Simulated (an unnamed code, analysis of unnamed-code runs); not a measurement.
# V_K (0) in a 54-atom cell of K2TiF6 (P-3m1), part 2 of 2

One charge state (0) of a vacancy in K2TiF6 (P-3m1), run in a cell of 54 host atoms with 1 K taken out.

unnamed code; plane-wave PAW DFT, r2SCAN; relaxation and single points of a defect supercell.

So far: Starting point; Relaxing the atoms, r2SCAN.

## 3. Single point on the relaxed structure

Level of this step: plane-wave PAW DFT, r2SCAN; single point of a neutral defect supercell on the structure relaxed with r2SCAN; PAW set soft_1 (unnamed code).

This run also reports how far each state near the gap is spread, and the spin density at the nuclei.

Contents of q0_M1.point/input.yaml:

```yaml
crystal:
  checkpoint: "../q0_M1.relax_smeared.run"
  host: checkpoint
basis:
  ecutwfc: 500
  xc_grid: 2
hamiltonian:
  xc: r2scan
  pseudopotentials: { kind: paw, paw: { folder: soft_1 } }
kpoints:
  mp_grid: { grid: [1, 1, 1] }
magnetization:
  spin_polarized: true
  initial_magnetization: 1
  spin_locking: { lock_magnetization: hard }
scf:
  occupations: { method: fermi_dirac, width: 0.01 }
  max_iter: 80
output:
  forces: true
  eigenvalues: true
  charged_corrections:
    epsilon: [2.35, 2.35, 2.3]
    static_epsilon: [9.48, 9.48, 10.72]
    defect_position: [0.666667, 0.666667, 0.649848]
  eigenstates: { localisation: true }
  populations: true
  efg: {}
  band_densities: [{ bands: [v1, v1] }, { bands: [c1, c1] }]
  write_density: true
  write_potential: true
  volumetric_format: npy
checkpoint:
  read: "../q0_M1.relax_smeared.run"
  write: "../q0_M1.point.run"
  compress: false
  write_wavefunctions: false
  write_every: 100000
```

The run is started by

```
$ dft run input.yaml --threads 4 --pin off --max-ram 7536MiB --backend cpu --events-out ev --progress --plain --runs-dir out
```

Numbers of over 12 decimals in the logs are rounded to 6 here.

The program printed:

```text
[...]
crystal.checkpoint: the structure is that of <dir>, a `relax` run, at its step 6: its result, under r2scan at a charge of 0 e; 53 atoms read, 0 with a starting moment; crystal.structure_sha256 for this input is
[...]
Crystal: 53 atoms, lattice volume = 777.746 Å³
Basis set: ecut = 500 eV, 19761 PW (Γ), exchange–correlation on 150×150×144 points (8 copies of the dense FFT grid, shifted against one another)
Bands: 265, of which v1, the nominal top of the filled ones, is band 212 counted from 1 (211 counted from 0)
Symmetry: 1 space group operations
[...]
k-points: 1
[...]
Stability of the state it starts from, as read at its close in the collinear treatment: not read, because the mixer in use, unlike msr1, does not test its closes by its own steps (another_mixer); its run was given moments
Starting moments: Σ|m| = 1 μB on 53 of 53 sites; this step starts from the density that it was given
[...]
SCF iter   1: F=—  HF=-61223.306516 eV  |F-HF|=—  |Δ(HF+E_count)|=         —  Δρ=3.94e-7 (↑1.03e-7 ↓3.94e-7)  dr2=1.18e-9  dr2_τ=1.15e-11  dr2_m=1.63e-10  M=1.000 μB ∫|m|=1.213 μB  β_m=1.20  ethr=1.00e-12  ⟨swp⟩=3.0  Hψ=1348  notcnv=0
[...]
spin=Collinear: Resta preconditioning applied to the charge; magnetization (m = ρ↑ − ρ↓) channel mixes plain (no charge-response kernel on spin).
SCF iter   2: F=-61223.306516 eV  HF=-61223.306516 eV  |F-HF|=1.46e-10  |Δ(HF+E_count)|=  1.89e-10  Δρ=1.61e-7 (↑1.61e-7 ↓1.12e-7)  dr2=1.16e-10  dr2_τ=9.38e-12  dr2_m=5.89e-11  M=1.000 μB ∫|m|=1.213 μB  ethr=1.00e-12  ⟨swp⟩=5.0  Hψ=1937  notcnv=0
SCF 1 converged in 2 iterations: F = -61223.306516 eV  dr2 = 1.16e-10
[...]
WARN: The input density's exchange-correlation potential varies sharply where the density is thin. Do not read a vacuum level from v_tot or v_xc, or from such a field of the output density. [...]
this state was not tested for a lower state beside it, because the mixer in use, unlike msr1, does not test its closes by its own steps (another_mixer; see scf.mixing.algorithm and scf.lower_state_search)
SCF converged after 2 iterations
Magnetization: 1.0000 μB (212.0000 up, 211.0000 down)
Absolute magnetization: 1.2130 μB (∫|ρ↑−ρ↓|, with the PAW one-centre terms)
[...]
Per-site moments (μB) at R_I (Å): [(-0.000481521, 1.143715), (-0.000481096, 1.143543), (-0.000480076, 1.143872), [... 50 left out ...]
Free energy (F): -61223.306516 eV
[...]
Internal energy: -61223.299099 eV  (E = F + TS)
E sigma→0 (E₀):  -61223.302808 eV
Entropy (-TS):   -0.007417 eV (-0.140 meV/atom)
Fermi energy:    0.736927 (↑ 3.422900, ↓ 0.736922) eV
[...]
--- Forces (eV/Å), atoms counted from 1 ---
  atom   1  K     -0.00038055    -0.00064588     0.00036282
  atom   2  K     -0.00074905     0.00014085     0.00094284
  [... 15 atoms left out ...]
  atom  18  F     -0.00017656    -0.00100867    -0.00054380
  [... 18 atoms left out ...]
  atom  37  F      0.00006177     0.00045204    -0.00050910
  [... 3 atoms left out ...]
  atom  41  F      0.00000692     0.00032690     0.00059914
  [... 2 atoms left out ...]
  atom  44  F     -0.00147548    -0.00049677    -0.00062175
  [... 1 atom left out ...]
  atom  46  F     -0.00037093    -0.00039223    -0.00085924
  atom  47  F     -0.00064609    -0.00010032     0.00006781
  [... 1 atom left out ...]
  atom  49  F      0.00029297    -0.00056522    -0.00111368
  atom  50  F      0.00109555    -0.00041467    -0.00035357
  atom  51  F      0.00102097    -0.00016586     0.00027459
  atom  52  F      0.00022676     0.00048919    -0.00016136
  [... 1 atom left out ...]
  max |Σ_I F_I| component: 1.22e-3 eV/Å
--- PAW observables at the nuclei: V_zz in 10²¹ V/m², potentials from the cell's mean, atoms counted from 1 ---
  [... 34 lines on atoms farther from the defect left out ...]
  atom  18  F  V_zz =    +3.975619   η = 0.9270   by run symmetry: allowed
            electrostatic potential = -735.709383 V   contact ρ = 3127.869415 e/Å³   contact ρ_s (e/Å³): all electrons +0.015327, valence +0.059302
  [... 36 lines on atoms farther from the defect left out ...]
  atom  37  F  V_zz =    +3.093233   η = 0.8252   by run symmetry: allowed
[...]
atom  41  F  V_zz =    +3.087973   η = 0.8340   by run symmetry: allowed
[...]
atom  44  F  V_zz =    +3.092754   η = 0.8255   by run symmetry: allowed
[...]
atom  46  F  V_zz =    +3.661324   η = 0.5591   by run symmetry: allowed
[...]
atom  47  F  V_zz =    +3.657938   η = 0.5581   by run symmetry: allowed
[...]
atom  49  F  V_zz =    +3.656407   η = 0.5629   by run symmetry: allowed
[...]
atom  50  F  V_zz =    +3.657284   η = 0.5607   by run symmetry: allowed
[...]
atom  51  F  V_zz =    +3.670674   η = 0.5462   by run symmetry: allowed
[...]
atom  52  F  V_zz =    +3.669786   η = 0.5449   by run symmetry: allowed
[...]
--- Band table (eV) ---
[...]
--- Löwdin populations: 53 sites ---
  site symbol       q [e]    m [muB]
     0      K      8.1473    -0.0009
     1      K      8.1473    -0.0009
  [... 15 atoms left out ...]
    17      F      7.5034     0.0225
  [... 18 atoms left out ...]
    36      F      7.5038     0.0262
  [... 3 atoms left out ...]
    40      F      7.5035     0.0263
  [... 2 atoms left out ...]
    43      F      7.5037     0.0262
  [... 1 atom left out ...]
    45      F      7.5007     0.0311
    46      F      7.5010     0.0311
  [... 1 atom left out ...]
    48      F      7.5007     0.0312
    49      F      7.5008     0.0312
    50      F      7.5011     0.0304
    51      F      7.5013     0.0304
  [... 1 atom left out ...]
  spilling = 0.002590 (of n_electrons = 423.000000)
--- Band densities, each state counted as filled ---
  window                                       electrons  max residual (eV)  cut levels
  bands: [v1, v1]                    1.000000 + 1.000000             8.5e-9           1
  bands: [c1, c1]                    1.000000 + 1.000000             2.8e-6           0
```

Elapsed: 24 s, on 4 threads of Arm Neoverse V1, shared host; peak memory 1.8 GiB.

States next to the filling edge at the first k-point, on the run's own zero (eigenstates.tsv). The participation number counts the atoms that a state is spread over, of 53; bands count from 0.

| spin | band | energy (eV) | occupation | participation | largest share on | share |
| --- | --- | --- | --- | --- | --- | --- |
| down | 205 | 0.635 | 1.00 | 19.7 | F17 | 0.11 |
| down | 206 | 0.656 | 1.00 | 19.4 | F48 | 0.11 |
| down | 207 | 0.664 | 1.00 | 24.8 | F19 | 0.06 |
| down | 208 | 0.665 | 1.00 | 25.1 | F27 | 0.08 |
| down | 209 | 0.707 | 0.95 | 24.7 | F13 | 0.09 |
| down | 210 | 0.708 | 0.95 | 24.4 | F12 | 0.08 |
| down | 211 | 0.759 | 0.10 | 33.3 | F12 | 0.04 |
| down | 212 | 6.199 | 0.00 | 9.2 | Ti34 | 0.15 |
| down | 213 | 6.251 | 0.00 | 8.6 | Ti9 | 0.21 |
| down | 214 | 6.251 | 0.00 | 8.4 | Ti7 | 0.21 |
| down | 215 | 6.258 | 0.00 | 7.8 | Ti35 | 0.23 |
| up | 206 | 0.581 | 1.00 | 22.3 | F53 | 0.09 |
| up | 207 | 0.605 | 1.00 | 21.7 | F10 | 0.09 |
| up | 208 | 0.607 | 1.00 | 22.1 | F13 | 0.09 |
| up | 209 | 0.614 | 1.00 | 34.6 | F39 | 0.04 |
| up | 210 | 0.636 | 1.00 | 25.2 | F24 | 0.07 |
| up | 211 | 0.636 | 1.00 | 25.6 | F41 | 0.08 |
| up | 212 | 6.202 | 0.00 | 9.2 | Ti34 | 0.15 |
| up | 213 | 6.250 | 0.00 | 9.0 | Ti9 | 0.17 |
| up | 214 | 6.250 | 0.00 | 8.9 | Ti7 | 0.16 |
| up | 215 | 6.258 | 0.00 | 8.5 | Ti35 | 0.19 |
| up | 216 | 6.258 | 0.00 | 8.1 | Ti33 | 0.17 |

Löwdin populations of the atoms near the centre, and their excess over far atoms of the same element, which can also hold differences between inequivalent host sites (the log counts sites from 0):

| atom | distance from the centre (Å) | electrons | excess |
| --- | --- | --- | --- |
| F41 | 2.86 | 7.503 | -0.023 |
| F44 | 2.86 | 7.504 | -0.023 |
| F37 | 2.86 | 7.504 | -0.023 |
| F51 | 2.96 | 7.501 | -0.025 |
| F50 | 2.96 | 7.501 | -0.026 |
| F46 | 2.96 | 7.501 | -0.026 |
| F49 | 2.96 | 7.501 | -0.026 |
| F47 | 2.96 | 7.501 | -0.026 |

The largest moments in the atoms' spheres: F12 0.05, F16 0.05, F10 0.05, F13 0.05, F17 0.05, F14 0.05 μB.

Contact couplings A = (2/3) μ0 ge μB gN μN ρs / (2S h), for each element's most abundant magnetic isotope:

| atom | isotope | distance from the centre (Å) | contact spin density (e/Å³) | A (MHz) |
| --- | --- | --- | --- | --- |
| F12 | 19F | 4.97 | 0.0368 | 22.9 |
| F16 | 19F | 4.97 | 0.0367 | 22.9 |
| F10 | 19F | 4.96 | 0.0361 | 22.5 |
| F13 | 19F | 4.96 | 0.0360 | 22.5 |
| F17 | 19F | 4.97 | 0.0358 | 22.3 |
| F14 | 19F | 4.96 | 0.0352 | 21.9 |
| F48 | 19F | 4.88 | 0.0297 | 18.5 |
| F45 | 19F | 4.88 | 0.0296 | 18.5 |
| F53 | 19F | 4.88 | 0.0289 | 18.0 |
| F49 | 19F | 2.96 | 0.0221 | 13.8 |

Spin density in the ac plane at fractional y = 0.667, through the centre, with atoms of K and Ti and F within 0.45 Å of it.

Ten even steps from '0' (-0.83 × 1e-2 e/Å³) to '9' (4.18 × 1e-2 e/Å³), each cell a mean:
```
1111111110111111111111111111
1111111111111431111111111111
1111111111112861111111111111
1111111111111221111111111111
1111111111111111111111111111
1111111111111111111111111111
1111111111111111111111111111
1111221111111111111111111111
1111692111111111111111111111
1112792111111111111111111111
1111221110011111111111111111
1111111100011111111111111111
1111111100011111111111111111
1111111111111221111111111111
1111111111112752111111111111
1111111111112321111111111111
1111111111111111111111111111
1111111111111111111111111111
1111111111111111111111111111
1111111111111111111111111111
1111452111111111111111111111
1111452111111111111111111111
1111111111111111111111111111
1111111100011111111111111111
```
Columns run along a (9.9 Å), rows up along c (9.2 Å). Atoms in or near the plane, at fractional coordinates: K at (0.00, 0.35), K at (0.67, 0.15), Ti at (0.33, 0.00), F at (0.48, 0.38), F at (0.17, 0.12), K at (0.98, 0.84), Ti at (0.33, 0.50), F at (0.49, 0.89), F at (0.17, 0.61).

Valence density in the ac plane at fractional y = 0.667, through the centre, with atoms of K and Ti and F within 0.45 Å of it. It is the smooth field of the valence electrons, not physical close to the nuclei.

Ten steps, logarithmic in the rise over the least value, from '_' (0 e/Å³) to '@' (11 e/Å³), each cell a mean:
```
....______..::++%%@@%%++==++++--..__________________..::
++--..____....--++**++==##%%%%**::________________::==++
##++--..____....::::::==##@@@@**--______________..==**##
##**==..____......__..--++####++::______________::++####
##**--..______________..::----::..______________..==**##
++==::____________________....____________________::==++
::......::::::..__________________________________....::
____..==****==::..______________________________________
____--**@@@@##==::........______________________________
____--**@@@@##==--====::..______________________________
____::==****++++##%%##++::______________________________
____....------++%%@@@@**--....__________________________
--::..__....::++%%@@%%**======::..__________________..::
**++--..__....--++**++==**%%##++::________________::==++
##**==::____....::::::==##@@@@**--______________..--**##
####++::____..........--**%%%%++::______________..==**##
##**==..______________::--++==--..______________..--++##
==--::..________________..........::----::..______..--==
......::::--::..______________..::==****==::________....
____::==****++::..____________..==**####**==..__________
__..--**@@@@##==::........____..==######**==..__________
__..--**@@@@##======--::....__..--**####++--..__________
____::==****++++##%%##==....____..--====--..____________
______..::::--**@@@@@@**::::....__........______________
```
Columns run along a (9.9 Å), rows up along c (9.2 Å). Atoms in or near the plane, at fractional coordinates: K at (0.00, 0.35), K at (0.67, 0.15), Ti at (0.33, 0.00), F at (0.48, 0.38), F at (0.17, 0.12), K at (0.98, 0.84), Ti at (0.33, 0.50), F at (0.49, 0.89), F at (0.17, 0.61).

Electrostatic potential energy in the ac plane at fractional y = 0.667, through the centre, with atoms of K and Ti and F within 0.45 Å of it. With pseudopotentials it is smooth inside the atoms' cores, unlike the true potential.

Values in eV, 13 rows by 16 columns, each cell a mean:
```
 -1   6   8   2 -23 -35 -19 -16  -9   9   9   9   9   8   5  -2
-31  -2   7   7   3  -1   0 -31 -26   9  11  11  10   8  -7 -34
-28  -1   8  10   9   9  10   6   7  11  11  11  10   8  -5 -31
  2   7   7   8  10   9  10  11  11  11  11  11  10   9   7   1
  9   6 -26 -23   4   3   6   9  10  11  11  11  11  10  10   9
  9   7 -18 -19 -16 -30 -16   4   9  10  11  11  11  10  10   9
  4   7   8   1 -29 -41 -29   0   8  11  11  11  10  10   8   5
-25  -3   7   5  -7 -19 -10 -29 -21   9  11  11  10   8   2 -21
-38  -9   7   9   8   7   5 -20 -15   9   9   9   9   8  -3 -34
 -8   4   9  10  10  10  10  10   8   5  -2   1   6   8   5  -6
  8   8  -9  -5   8   8   9   9   7  -9 -35 -29   0   8   9   8
 10   5 -32 -28  -6 -12  -2   7   6  -8 -33 -27   0   8  10  10
  9   9   2  -5 -30 -40 -25   3   8   6   0   2   7   9   9   9
```
Columns run along a (9.9 Å; values clipped at the 3rd and 97th percentile), rows up along c (9.2 Å). Atoms in or near the plane, at fractional coordinates: K at (0.00, 0.35), K at (0.67, 0.15), Ti at (0.33, 0.00), F at (0.48, 0.38), F at (0.17, 0.12), K at (0.98, 0.84), Ti at (0.33, 0.50), F at (0.49, 0.89), F at (0.17, 0.61).

From the caveats of place-levels on the r2SCAN run of this state at the zone centre alone, each cut to its opening words:

- charge 0 (1 μB): its only k-point is the zone centre, where a defect's energies can be off by tenths of an eV or more
- charge 0 (1 μB): its displacements don't fall off away from the defect: farther atoms stand 0.05 Å off the host's places
- charge 0 (1 μB): flagged: stability check not made

## 4. Summary of results

```yaml
charge: 0
total_moment: 1.00 μB, locked in the input
energy_gained_in_the_first_finished_relaxation_of_this_state_as_set_up: 0.72 eV, from the randomly displaced start
largest_displacement_from_the_ideal_sites: 0.18 Å
atoms_nearest_to_the_centre: F 2.86, F 2.86, F 2.86, F 2.96, F 2.96, F 2.96, F 2.96, F 2.96, F 2.96 Å
states_at_the_filling_edge: filled in part
largest_moment_in_an_atom_s_sphere: 0.05 μB on F12; 5 others come within a tenth of that
```

What this shows: At charge 0 the cell relaxes by 0.72 eV from its start (a figure that depends in part on that start) in its first finished relaxation; after the last one (r2SCAN) atoms stand up to 0.18 Å from the ideal sites. place-levels (r2SCAN) holds charge 0 at 1 μB, and puts (0/−1) at 0.23 eV above the valence top, with a gap of 5.47 eV. The energy fell by 0.724 eV from the randomly displaced start; against the sites as typed, K28 ends farthest off, by 0.18 Å. Under r2SCAN at the zone centre alone, some levels at the filling edge are filled in part, under a smearing of 0.01 eV. Under r2SCAN the spin or a carrier reads as spread out; as far as it is, those hyperfine couplings shrink as the cell grows and aren't those of a centre alone. Keep in mind: sampling at the zone centre alone can move energies of charged and open-shell states by tenths of an eV or more in cells of this size; r2SCAN makes the gap too small and tends to spread out bound carriers.

[Logs are printed without paths, hosts, clocks, repeated set-up lines and the standing remarks that a program may print on its own settings, such as how far it seeks lower states.]

[Hosts, paths, dates, database ids (printed as entryN), source tags and the programs' standing remarks are cut or masked in the printed files.]

[A defect's name tells the site on which it was built; relaxed atoms can leave that site.]

[For some hosts the program warned that the k-mesh of the response run may be too coarse for force constants and the static dielectric constant; such warnings are not shown here.]
